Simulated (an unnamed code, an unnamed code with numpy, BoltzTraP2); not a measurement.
# Strain and the band edges of ZnCdSe2, part 2 of 2

What does a small strain do to the gap and valleys of ZnCdSe2? The cell was relaxed beforehand at this level; its volume lies 6.0 % under that of the starting entry.

unnamed code; DFT PBEsol, scalar-relativistic, plane waves, PAW.

So far. Step 5 (Strained cell: uniform, -0.5 %): The pressure is 0.89 GPa.

**8. Strained cell: along z, +0.5 %**

A stretch along z gives the potentials and stresses for that axis.

The cell differs from the one that the last finished run ended in (a 4.103 → 4.124 Å, c 6.831 → 6.865 Å; other edges change by under 0.2 %).

The input, input.yaml:

```yaml
crystal:
  lattice:
    - [4.1235685875, -2.817e-07, 0.0]
    - [-2.0617840497, 3.5711152919, 0.0]
    - [0.0, 0.0, 6.8653135741]
  atoms:
    - { symbol: Zn, position: [0.0, 0.0, 0.0011641996] }
    - { symbol: Cd, position: [0.6666666667, 0.3333333333, 0.4933257001] }
    - { symbol: Se, position: [0.6666666667, 0.3333333333, 0.1093128349] }
    - { symbol: Se, position: [0.0, 0.0, 0.6441972654] }
kpoints:
  mp_grid: { grid: [6, 6, 4] }
hamiltonian:
  xc: pbesol
scf:
  occupations: { method: gaussian, width: 0.01 }
  n_extra_bands: 8
output:
  forces: true
  stress: true
  eigenvalues: true
  eigenstates: { kpoints: [[0.0, 0.0, 0.0], [0.0, 0.0, 0.0]] }
  write_potential: true
  volumetric_format: npy
relax:
  adjacent_minimum: "off"
  f_tol: 0.002
  max_steps: 30
```

Started as:

```
dft run input.yaml --threads 2 --pin off --max-ram 5120MiB --backend cpu --events-out ev --progress --plain --runs-dir out
```

Numbers of over 12 decimals in the logs are rounded to 6 here.

The log of the run:

```text
[...]
Crystal: 4 atoms, lattice volume = 101.097 Å³
Basis set: ecut = 420 eV, 1967 PW (Γ), exchange–correlation on 60×60×96 points (8 copies of the dense FFT grid, shifted against one another)
Bands: 40, of which v1, the nominal top of the filled ones, is band 32 counted from 1 (31 counted from 0)
Symmetry: 6 space group operations
[...]
--- Relaxed structure (5 steps of the walk, 5 accepted, 0 SCFs on fresh bases) ---
  F+E_penalty+E_count = -22315.74910244 eV   max|allowed force component| = 8.403e-4 eV/Å
  atoms:
    - { symbol: Zn, position: [-2.7739944559432077e-17, 0, 0.00056395] }
    - { symbol: Cd, position: [0.666667, 0.333333, 0.492977] }
    - { symbol: Se, position: [0.666667, 0.333333, 0.109881] }
    - { symbol: Se, position: [-2.776547675505119e-17, 0, 0.644577] }
[key lines of the parts left out:]
SCF converged after 4 iterations
Free energy (F): -22315.749102 eV
Fermi energy:    7.558955 eV
P = ⅓ Tr σ = -0.2924 GPa (-2.924 kbar)
```

Elapsed: 24 s, on 2 threads of AMD EPYC 7R43, shared host; peak memory 0.48 GiB.

From the run's Fermi level; bands 1 to 32 are filled. Levels at the listed points:

| k1 | k2 | k3 | band 30 (eV) | band 31 (eV) | band 32 (eV) | band 33 (eV) | band 34 (eV) | band 35 (eV) |
| --- | --- | --- | --- | --- | --- | --- | --- | --- |
| 0 | 0 | 0 | -0.6029 | -0.3144 | -0.3144 | 0.3143 | 1.933 | 5.27 |
| 0 | 0 | 0 | -0.6029 | -0.3144 | -0.3144 | 0.3143 | 1.933 | 5.27 |

**9. Strained cell: along z, -0.5 %**

The opposite sign, so that central differences cancel the even orders.

The cell differs from the one that the last finished run ended in (c 6.865 → 6.797 Å).

Changes to input.yaml since step 8:

```diff
@@ -4,3 +4,3 @@
     - [-2.0617840497, 3.5711152919, 0.0]
-    - [0.0, 0.0, 6.8653135741]
+    - [0.0, 0.0, 6.7970019963]
   atoms:
```

The log of the run:

```text
[...]
Crystal: 4 atoms, lattice volume = 100.091 Å³
Basis set: ecut = 420 eV, 1967 PW (Γ), exchange–correlation on 60×60×96 points (8 copies of the dense FFT grid, shifted against one another)
Bands: 40, of which v1, the nominal top of the filled ones, is band 32 counted from 1 (31 counted from 0)
Symmetry: 6 space group operations
[...]
--- Relaxed structure (5 steps of the walk, 5 accepted, 0 SCFs on fresh bases) ---
  F+E_penalty+E_count = -22315.74927665 eV   max|allowed force component| = 8.173e-4 eV/Å
  atoms:
    - { symbol: Zn, position: [-2.7618325110141526e-17, 0, 0.00172093] }
    - { symbol: Cd, position: [0.666667, 0.333333, 0.493675] }
    - { symbol: Se, position: [0.666667, 0.333333, 0.108773] }
    - { symbol: Se, position: [-2.784589040563271e-17, 0, 0.643831] }
[key lines of the parts left out:]
SCF converged after 4 iterations
Free energy (F): -22315.749277 eV
Fermi energy:    7.711543 eV
P = ⅓ Tr σ = 0.3133 GPa (3.133 kbar)
```

The job ended after 21 s (2 threads; peak memory 0.48 GiB).

From the run's Fermi level; bands 1 to 32 are filled. Levels at the listed points:

| k1 | k2 | k3 | band 30 (eV) | band 31 (eV) | band 32 (eV) | band 33 (eV) | band 34 (eV) | band 35 (eV) |
| --- | --- | --- | --- | --- | --- | --- | --- | --- |
| 0 | 0 | 0 | -0.5883 | -0.3401 | -0.3401 | 0.34 | 1.873 | 5.215 |
| 0 | 0 | 0 | -0.5883 | -0.3401 | -0.3401 | 0.34 | 1.873 | 5.215 |

**10. Deformation potentials**

Levels of different cells share no zero. Differences between bands need none; single edges are taken against the potential at the nuclei and a deep semicore band.

This step: DFT PBEsol, scalar-relativistic, plane waves, PAW (unnamed code with numpy post-processing).

This step gave:

* modulus for uniform scaling (Voigt): 56.6 GPa
* conduction volume potential: -4.676 eV, from the deepest semicore band
* valence volume potential: -2.263 eV, from the deepest semicore band
* longitudinal constants: 81.4, 81.4, 105.3 GPa, along x, y and z of the run's Cartesian frame, ions relaxed
* effective acoustic potentials: 4.84, 2.7 eV, electrons and holes, as the scattering model takes them: the volume part, with a shear part where a uniaxial potential or b and d were obtained; below cubic symmetry the r.m.s. over the strain directions that were run, each counted once
* bulk modulus: 56.2 GPa
* volume deformation potential of the gap: -2.413 eV, dE_gap/dlnV
* pressure coefficient of the gap: 37.7 meV/GPa

Central differences at +-0.005; hydro per unit volume strain; mean over a degenerate set; potential at the nuclei: smooth potential under a Gaussian of 0.2 Å, mean over atoms; neither reference gives absolute potentials. Deformation, by row:

| strain | band | point | kx (Å⁻¹) | ky (Å⁻¹) | kz (Å⁻¹) | dE/d(strain), from the electrostatic potential at the nuclei (eV) | the same from the deepest semicore band (eV) | lowest branch less the mean (eV) | highest branch less the mean (eV) |
| --- | --- | --- | --- | --- | --- | --- | --- | --- | --- |
| hydro | conduction | Γ | 0 | 0 | 0 | -5.417 | -4.676 | - | - |
| hydro | valence | Γ | 0 | 0 | 0 | -3.004 | -2.263 | 0 | 0 |
| xx | conduction | Γ | 0 | 0 | 0 | -5.009 | -4.322 | - | - |
| xx | valence | Γ | 0 | 0 | 0 | -3.971 | -3.285 | -1.938 | 1.938 |
| zz | conduction | Γ | 0 | 0 | 0 | -6.213 | -5.315 | - | - |
| zz | valence | Γ | 0 | 0 | 0 | -1.085 | -0.187 | 0 | 0 |

One per cent more volume, by uniform scaling, moves the gap of 0.66 eV by -24 meV.

**11. Results**

```json
{
 "modulus for uniform scaling (Voigt)": "56.6 GPa",
 "conduction volume potential": "-4.676 eV, from the deepest semicore band",
 "valence volume potential": "-2.263 eV, from the deepest semicore band",
 "longitudinal constants": "81.4, 81.4, 105.3 GPa, along x, y and z of the run's Cartesian frame, ions relaxed",
 "effective acoustic potentials": "4.84, 2.7 eV, electrons and holes, as the scattering model takes them: the volume part, with a shear part where a uniaxial potential or b and d were obtained; below cubic symmetry the r.m.s. over the strain directions that were run, each counted once",
 "bulk modulus": "56.2 GPa",
 "volume deformation potential of the gap": "-2.413 eV, dE_gap/dlnV",
 "pressure coefficient of the gap": "37.7 meV/GPa"
}
```

What this shows: The gap changes by -2.41 eV per unit of uniform volume strain, and by 38 meV per GPa of hydrostatic pressure. Uniform shrinking of the cell opens the gap. Pressure strains the axes unevenly, so the pressure coefficient follows from the strain along each axis and is not the volume potential over the bulk modulus. Differences between bands need no reference. Shifts of a single edge depend on the reference, and neither one used here is absolute. Spin–orbit coupling is left out, which can shift and split bands of the heavier elements. Below cubic symmetry pressure strains the axes unequally, so the pressure coefficient is built from the potentials along the axes and differs from −a/B.

[Launcher and loader lines and one remark on files are left out of these logs.]

[Logs are printed without paths, hosts, clocks, repeated set-up lines and the standing remarks that a program may print on its own settings, such as how far it seeks lower states.]

[Hosts, paths, dates, database ids (printed as entryN), source tags and the programs' standing remarks are cut or masked in the printed files.]
